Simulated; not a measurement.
# Heat capacity, zero-point energy and entropy of ScIr from moments of its phonon spectrum

A full phonon spectrum holds thousands of frequencies, while tables and thermodynamic models often keep a single Debye temperature. For ScIr, a metallic compound with the CsCl structure, we ask what such a reduction costs in three quantities: the heat capacity at 100 K, the zero-point energy, and the entropy at 400 K. The first two are estimated from the mean square frequency alone. The entropy also needs the geometric mean.

## One mode

A harmonic mode of frequency $\omega$ has the mean energy

$$U=\hbar\omega\left(\frac12+\frac{1}{e^x-1}\right),\qquad x=\frac{\hbar\omega}{k_BT}.$$

Differentiating with respect to $T$, with $dx/dT=-x/T$, gives

$$C=k_B\frac{x^2e^x}{(e^x-1)^2}=k_B\left[\frac{x/2}{\sinh(x/2)}\right]^2=k_B\left(1-\frac{x^2}{12}+\dots\right).$$

The first quantum correction therefore depends only on $\langle\omega^2\rangle$. Any model with the right mean square frequency is correct to this order at high temperature, so a real test must lie well below the Debye temperature.

The spread of the frequencies matters beyond this order. From $\sinh z=z\prod_n(1+z^2/n^2\pi^2)$,

$$\ln\frac{C}{k_B}=-2\sum_{n=1}^{\infty}\ln\left(1+\frac{x^2}{4\pi^2n^2}\right).$$

Every term is convex in $x^2$, so $C$ is a convex function of $\omega^2$. At a given $\langle\omega^2\rangle$, a single frequency then gives the lowest heat capacity possible, and spreading the frequencies raises it. The zero-point energy goes as $\sqrt{\omega^2}$, which is concave, so there a single frequency gives the highest value.

## The Debye and Einstein shapes

The first approximation is to replace the spectrum by the normalised Debye form $g(\omega)=3\omega^2/\omega_D^3$ up to $\omega_D$. Its moments are

$$\langle\omega^n\rangle=\frac{3}{\omega_D^3}\int_0^{\omega_D}\omega^{n+2}\,d\omega=\frac{3}{n+3}\,\omega_D^n,$$

so that $\langle\omega^2\rangle=\frac35\omega_D^2$ and $\langle\omega\rangle=\frac34\omega_D$. We choose $\Theta_2=\hbar\omega_D/k_B$ to reproduce the true $\langle\omega^2\rangle$. A mole of atoms has $3N_A$ modes, and with $t=\hbar\omega/k_BT$ and $x_D=\Theta_2/T$,

$$C_D=3R\int_0^{x_D}\frac{3t^2}{x_D^3}\,\frac{t^2e^t}{(e^t-1)^2}\,dt=\frac{9R}{x_D^3}\,I,\qquad I=\int_0^{x_D}\frac{t^4e^t}{(e^t-1)^2}\,dt.$$

The Einstein model puts all modes at $\omega_E=\sqrt{\langle\omega^2\rangle}$, hence $\Theta_E=\sqrt{3/5}\,\Theta_2$.

Each atom has three modes, each with zero-point energy $\frac12\hbar\omega$. The sum is $\frac32\hbar\langle\omega\rangle$ for any spectrum, and $\frac98k_B\Theta_2$ for the Debye shape.

## Entropy at high temperature

The free energy of a mode is $F=k_BT\ln[2\sinh(x/2)]$. From $S=(U-F)/T$,

$$\frac{S}{k_B}=\frac x2\coth\frac x2-\ln\left(2\sinh\frac x2\right)=1-\ln x+\frac{x^2}{24}+\dots$$

Averaging over the modes introduces the geometric mean frequency $\omega_{\log}$:

$$S=3R\left[1+\ln\frac{k_BT}{\hbar\omega_{\log}}+\frac{\langle x^2\rangle}{24}+\dots\right].$$

No shape has been assumed here; the approximation is to stop the series. For the Debye shape, $\int_0^1 3u^2\ln u\,du=-\frac13$, so $\omega_{\log}=e^{-1/3}\omega_D$. The Debye temperature that gives the correct leading entropy is therefore $\Theta_0=e^{1/3}\hbar\omega_{\log}/k_B$.

## Numbers for ScIr

| quantity | symbol | value | unit | origin |
| --- | --- | --- | --- | --- |
| Debye temperature that reproduces the mean square frequency of the computed spectrum | $\Theta_2$ | 367.0 | K | computed [1] |
| geometric mean frequency of the spectrum | $\tilde\nu_{\log}$ | 162.8 | cm⁻¹ | computed [1] |
| temperature for the heat capacity | $T$ | 100 | K | chosen condition |
| temperature for the entropy | $T'$ | 400 | K | chosen condition |
| arithmetic mean frequency of the spectrum | $\langle\tilde\nu\rangle$ | 180.9 | cm⁻¹ | computed [1] |
| highest frequency of the spectrum | $\tilde\nu_{\max}$ | 339.0 | cm⁻¹ | computed [1] |

[1] Computed: unnamed code, DFT PBEsol, scalar-relativistic, plane waves, PAW; PAW set soft_1.

Constants: $R$ = 8.3145 J/(mol K); $k_B$ = 8.6173×10⁻⁵ eV/K; $hc/k_B$ = 1.4388 K per cm⁻¹.

The computed frequencies come from this phonon run:

The runs behind the computed values (settings):

| task | program | k mesh | q mesh or supercell | cutoff | occupations | volume an atom (Å³) | gap on the mesh (eV) |
| --- | --- | --- | --- | --- | --- | --- | --- |
| phonons by linear response | unnamed code | 16×16×16 | 4×4×4 | 420 eV | methfessel-paxton 0.2 eV | 16.214 | none |

**Heat capacity at 100 K, Debye.** The upper limit of the integral is

$$x_D=\frac{367.0\ \text{K}}{100\ \text{K}}=3.670.$$

We divide the range into eight equal intervals and tabulate the integrand:

Integrand t⁴eᵗ/(eᵗ − 1)² at 9 even points from 0 to the upper limit (arithmetic):

| t | integrand | Simpson weight |
| --- | --- | --- |
| 0 | 0 | 1 |
| 0.4587 | 0.2068 | 4 |
| 0.9175 | 0.7852 | 2 |
| 1.376 | 1.621 | 4 |
| 1.835 | 2.562 | 2 |
| 2.294 | 3.455 | 4 |
| 2.752 | 4.176 | 2 |
| 3.211 | 4.654 | 4 |
| 3.670 | 4.867 | 1 |

Simpson's rule gives

$$I=\frac{3.670}{3\times8}\left[4(0.2068+1.621+3.455+4.654)+2(0.7852+2.562+4.176)+4.867\right]=9.123,$$

$$C_D=\frac{9\times8.3145\times9.123}{3.670^3}=13.81\ \text{J/(mol K)}.$$

**Heat capacity at 100 K, Einstein.** With $x_E=\sqrt{0.6}\times3.670=2.843$ and $e^{x_E}=17.17$,

$$C_E=3\times8.3145\times\frac{2.843^2\times17.17}{16.17^2}=13.24\ \text{J/(mol K)}.$$

**Zero-point energy.** For one atom,

$$Z=\frac98\times8.6173\times10^{-5}\ \text{eV/K}\times367.0\ \text{K}\times10^3\ \text{meV/eV}=35.58\ \text{meV}.$$

**Entropy at 400 K.** Here $\langle x^2\rangle=0.6\,(367.0/400)^2=0.5051$, and the correction term is $0.5051/24=0.02105$. Then

$$S=3\times8.3145\left[1+\ln\frac{400}{1.4388\times162.8}+0.02105\right]=38.82\ \text{J/(mol K)}.$$

**Two checks on the shape.** The Debye temperature that matches the entropy is

$$\Theta_0=e^{1/3}\times1.4388\times162.8=326.9\ \text{K},$$

so $\Theta_2/\Theta_0=1.123$, where a true Debye spectrum would give 1. The cut-off belonging to $\Theta_2$ is

$$\tilde\nu_D=\frac{367.0}{1.4388}=255.1\ \text{cm}^{-1}.$$

The computed spectrum reaches 339.0 cm⁻¹, yet its mean is only $180.9/255.1=0.709$ of this cut-off, against 0.75 for the Debye shape.

## Comparison with the full spectrum

| quantity | model | reference value | unit | model less reference |
| --- | --- | --- | --- | --- |
| Debye heat capacity at 100 K, against the sum over the full harmonic spectrum | 13.81 | 14.86 (a) | J/(mol K) | −1.0 (−7.1 %) |
| Einstein heat capacity at 100 K, against the sum over the full harmonic spectrum | 13.24 | 14.86 (a) | J/(mol K) | −1.62 (−10.9 %) |
| zero-point energy an atom, against the sum over the full harmonic spectrum | 35.58 | 33.64 (a) | meV | +1.9 (+5.8 %) |
| entropy at 400 K, against the sum over the full harmonic spectrum | 38.82 | 38.81 (a) | J/(mol K) | +0.010 (+0.0 %) |

(a) Full calculation, as in [1].

The reference is the harmonic sum over the same computed spectrum from which the moments were taken. The comparison therefore tests the reduction to moments, not the density functional.

The zero-point miss is fully accounted for. The exact expression needs only $\langle\omega\rangle$, and the Debye ratio 0.75 exceeds the actual 0.709 by about 6%, which is the whole error. Since $\langle\omega^2\rangle$ is the same on both sides, the lower mean also shows that the ScIr frequencies are more widely spread than the Debye shape allows.

That spread also accounts for the sign of the heat-capacity errors. The Einstein value had to come out low, because it is the lower bound for this $\langle\omega^2\rangle$. The Debye shape recovers part of the deficit, but remains 7.1% low.

The spread comes mainly from the masses. The sum of $\omega^2$ over the modes is the trace of the dynamical matrix, in which each atom's restoring force constant is divided by its mass. Iridium is roughly four times as heavy as scandium. The full calculation gives nearly equal force constants for the two atoms, so scandium contributes most of $\langle\omega^2\rangle$, while the modes dominated by iridium form a separate group well below the root mean square frequency. These are the modes most easily excited at 100 K.

The entropy agrees to 0.010 J/(mol K), but its main input, $\omega_{\log}$, already holds nearly all of the answer. The agreement shows that the series may be cut at this term at 400 K; it does not support a one-parameter model. A Debye model with $\Theta_2$ alone has the same $\langle x^2\rangle$ term but the wrong logarithm. Its entropy would be too low by $3R\ln(\Theta_2/\Theta_0)$, about 3 J/(mol K).

For ScIr, then, one parameter taken from the mean square frequency gives the zero-point energy to about 6% and the heat capacity at 100 K to 7% with the Debye shape or 11% with the Einstein shape. The entropy at 400 K needs the geometric mean as a second parameter. A measured heat capacity would also contain thermal expansion, anharmonicity and the conduction electrons, all outside this harmonic treatment at fixed volume.

## A neighbouring quantity

The lattice heat capacity at a few kelvin follows from the same Debye integral. Its upper limit then becomes effectively infinite, the integral becomes a constant, and the heat capacity grows as the cube of the temperature. Only long sound waves are excited there, so the Debye temperature that belongs here is set by the speeds of sound, not by the mean square of all frequencies. In the full calculation the speeds of sound correspond to roughly 350 K, close to $\Theta_2$, although the spectrum as a whole does not have the Debye shape.

Measured cost of this study's runs, whether or not they are used above (PBEsol, ScIr, 2 atoms, cutoff 420 eV), all on 4 threads of Intel Xeon Platinum 8488C (Sapphire Rapids), shared host:

| run | k-mesh | q-mesh | wall time |
| --- | --- | --- | --- |
| cell relaxation | 14×14×14 | – | 6.3 s |
| cell relaxation | 16×16×16 | – | 4.6 s |
| DFPT phonons | 16×16×16 | 4×4×4 | 8.4 min |

[Starting structures of one or more of these runs were taken from the Crystallography Open Database.]
